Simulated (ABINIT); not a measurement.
# BP (P6_3mc): G0W0 in ABINIT against the bands in the self-energy, part 2 of 2

How does the gap of BP (P6_3mc) converge in the bands in the self-energy?

ABINIT 10.8.3; LDA and many-body steps on it, plane waves. Known limits of the many-body steps: not at the basis limit; coarse k mesh.

So far. Step 2 (Screening, 3×3×2 mesh, 113 bands, screening to 176.9 eV): Local fields lower ε∞ by 9 %. On a Γ-centred mesh this coarse the value itself is usually too large, while a short band sum pulls it down.

### 5. 34 bands

Level of this step: G0W0 on LDA, plane waves, norm-conserving pseudopotentials (ABINIT).

The self-energy is evaluated for the states that the input lists, and the levels follow from it, in one-shot runs by the linearised quasiparticle equation.

run.abi reads:

```
acell 3*1.0 Angstrom
rprim 
  3.188315636131 0.000000000018 0.000000000000
  -1.594157818081 2.761162336164 0.000000000000
  0.000000000000 0.000000000000 5.290073530000
ntypat 2
znucl 5 15
natom 4
typat 1 1 2 2
xred 
  0.666666666667 0.333333333333 0.500407340000
  0.333333333333 0.666666666667 0.000407340000
  0.666666666667 0.333333333333 0.874592660000
  0.333333333333 0.666666666667 0.374592660000
pp_dirpath "pseudos"
pseudos "B.upf, P.upf"
ecut 34
ngkpt 3 3 2
nshiftk 1
shiftk 0 0 0
kptopt 1
chksymbreak 0
istwfk *1
occopt 1
irdwfk 1
optdriver 4
nband 34
gwcalctyp 0
ecutsigx 34
symsigma 1
nkptgw 2
kptgw 
  0.0000000000 0.0000000000 0.0000000000
  0.3333333333 0.3333333333 0.0000000000
bdgw 
  7 10
  6 11
ecuteps 6.5
irdscr 1
ppmodel 1
indata_prefix "in"
outdata_prefix "out"
tmpdata_prefix "tmp"
```

Command:

```
$ OMP_NUM_THREADS=1 mpirun -n 4 abinit run.abi > log
```

What it wrote:

```text
.Version 10.8.3 of ABINIT. v10.8.2 released Aug 2026.

 Symmetries : space group P6_3 m c (#186); Bravais hP (primitive hexag.)
[... echo of the input left out ...]
== DATASET  1 ==================================================================
-   mpi_nproc: 4, omp_nthreads: 1 (-1 if OMP is not activated)

--- !DatasetInfo
iteration_state: {dtset: 1, }
dimensions: {natom: 4, nkpt: 6, mband: 34, nsppol: 1, nspinor: 1, nspden: 1, mpw: 2994, }
cutoff_energies: {ecut:  34.0, pawecutdg:  -1.0, }
[...]
Band     E0 <VxcDFT>   SigX SigC(E0)      Z dSigC/dE  Sig(E)    E-E0       E
[...]
10  14.875 -12.471  -5.829  -4.907   0.781  -0.280 -11.115   1.356  16.231
       11  14.875 -12.471  -5.829  -4.907   0.781  -0.280 -11.115   1.356  16.231

== END DATASET(S) ==============================================================
================================================================================

 -outvars: echo values of variables after computation  --------
           etotal      0.0000000000E+00
            nband          34
             nkpt           6
          spgroup         186
 [... the other variables as echoed above ...]

 Calculation completed.
```

It took 3.8 s on 4 MPI ranks of Arm Neoverse V2, shared host; peak memory 0.43 GiB; 14 s of CPU time.

Numbers from this step:

| Item | Value |
| --- | --- |
| G0W0 gap on the points computed | 1.599 eV |
| starting gap on the mesh | 0.9250 eV |
| k of the valence top | 0, 0, 0 |
| k of the conduction bottom | 0.3333, 0.3333, 0 |
| least direct G0W0 gap on the computed points | 3.566 eV |

The gap on the mesh goes from 0.92 eV to 1.60 eV, a correction of +0.67 eV.

### 6. 69 bands

run.abi: that of step 5 with these lines changed.

```diff
@@ -26,3 +26,3 @@
 optdriver 4
-nband 34
+nband 69
 gwcalctyp 0
```

What it wrote:

```text
.Version 10.8.3 of ABINIT. v10.8.2 released Aug 2026.

 Symmetries : space group P6_3 m c (#186); Bravais hP (primitive hexag.)
[... echo of the input left out ...]
== DATASET  1 ==================================================================
-   mpi_nproc: 4, omp_nthreads: 1 (-1 if OMP is not activated)

--- !DatasetInfo
iteration_state: {dtset: 1, }
dimensions: {natom: 4, nkpt: 6, mband: 69, nsppol: 1, nspinor: 1, nspden: 1, mpw: 2994, }
cutoff_energies: {ecut:  34.0, pawecutdg:  -1.0, }
[...]
Band     E0 <VxcDFT>   SigX SigC(E0)      Z dSigC/dE  Sig(E)    E-E0       E
[...]
10  14.875 -12.471  -5.829  -5.588   0.774  -0.292 -11.655   0.816  15.691
       11  14.875 -12.471  -5.829  -5.588   0.774  -0.292 -11.655   0.816  15.691

== END DATASET(S) ==============================================================
================================================================================

 -outvars: echo values of variables after computation  --------
           etotal      0.0000000000E+00
            nband          69
             nkpt           6
          spgroup         186
 [... the other variables as echoed above ...]

 Calculation completed.
```

It took 5.4 s on 4 MPI ranks; peak memory 0.48 GiB.

This step gave:

* G0W0 gap on the points computed: 1.674 eV
* starting gap on the mesh: 0.9250 eV
* k of the valence top: 0, 0, 0
* k of the conduction bottom: 0.3333, 0.3333, 0
* least direct G0W0 gap on the computed points: 3.566 eV

Against the run before, the gap moves by +0.075 eV.

### 7. 113 bands

run.abi: that of step 6 with these lines changed.

```diff
@@ -26,3 +26,3 @@
 optdriver 4
-nband 69
+nband 113
 gwcalctyp 0
```

What it wrote:

```text
.Version 10.8.3 of ABINIT. v10.8.2 released Aug 2026.

 Symmetries : space group P6_3 m c (#186); Bravais hP (primitive hexag.)
[... echo of the input left out ...]
== DATASET  1 ==================================================================
-   mpi_nproc: 4, omp_nthreads: 1 (-1 if OMP is not activated)

--- !DatasetInfo
iteration_state: {dtset: 1, }
dimensions: {natom: 4, nkpt: 6, mband: 113, nsppol: 1, nspinor: 1, nspden: 1, mpw: 2994, }
cutoff_energies: {ecut:  34.0, pawecutdg:  -1.0, }
[...]
Band     E0 <VxcDFT>   SigX SigC(E0)      Z dSigC/dE  Sig(E)    E-E0       E
[...]
10  14.875 -12.471  -5.829  -5.812   0.773  -0.294 -11.830   0.642  15.517
       11  14.875 -12.471  -5.829  -5.812   0.773  -0.294 -11.830   0.642  15.517

== END DATASET(S) ==============================================================
================================================================================

 -outvars: echo values of variables after computation  --------
           etotal      0.0000000000E+00
            nband         113
             nkpt           6
          spgroup         186
 [... the other variables as echoed above ...]

 Calculation completed.
```

Elapsed: 7.4 s, on 4 MPI ranks; peak memory 0.56 GiB; 29 s of CPU time.

Numbers from this step:

- G0W0 gap on the points computed: 1.731 eV
- starting gap on the mesh: 0.9250 eV
- k of the valence top: 0, 0, 0
- k of the conduction bottom: 0.3333, 0.3333, 0
- least direct G0W0 gap on the computed points: 3.588 eV

Against the run before, the gap moves by +0.057 eV.

### 8. Side by side

Times are wall times on 4 MPI ranks of Arm Neoverse V2, shared host. The host was busy with other work, so they are no guide to cost. A run's time includes the screening step that it read.

```csv
run,mesh,bands,screening cutoff (eV),DFT gap (eV),gap on the mesh (eV),direct (eV),ε∞ used,time
16 bands,3×3×2,16,176.9,0.925,1.357,3.592,12.94,10 s
17 bands,3×3×2,17,176.9,0.925,1.407,3.558,12.94,10 s
34 bands,3×3×2,34,176.9,0.925,1.599,3.566,12.94,11 s
69 bands,3×3×2,69,176.9,0.925,1.674,3.566,12.94,13 s
113 bands,3×3×2,113,176.9,0.925,1.731,3.588,12.94,15 s
```

### 9. Results

```yaml
16_bands: 1.357 eV
17_bands: 1.407 eV
34_bands: 1.599 eV
69_bands: 1.674 eV
113_bands: 1.731 eV
known_limits: not at the basis limit; coarse k mesh
```

**Reading.** The setting moved: bands in the self-energy. From 16 bands to 113 bands the gap moves by +0.37 eV. The last step still moves it by +0.057 eV. Bands and screening cutoff are coupled, so a series along one setting does not show full convergence. Bands and cutoff are finite, so the gap is not at the basis limit. The miss can reach some tenths of an eV and take either sign; the mesh is an error of its own. In the G0W0 runs levels were corrected at 2 k points alone, so a gap called «on the mesh» is the least over those, and an edge elsewhere would be missed. The 3×3×2 mesh is coarse for this cell, which bears on the long-range parts of exchange and screening.

[Paths, hosts, dates, memory and timing lines, banners, echoed tables and standing remarks are left out of the program output.]

[Logs are printed without paths, hosts, clocks, repeated set-up lines and the standing remarks that a program may print on its own settings, such as how far it seeks lower states.]

[Runs of the session that timed out or met a known fault of the program may be left out.]

[Hosts, paths, dates, database ids (printed as entryN), source tags and the programs' standing remarks are cut or masked in the printed files.]

[G0W0 gaps are taken among the corrected bands and points alone; a level outside them can change the order at an edge.]

[Where the unnamed code stands beside ABINIT at settings called matched, ABINIT's density can come from a denser mesh and the files from another edition; pairs whose starting gaps differed by over 0.03 eV were left out, so agreement reads better than it is.]
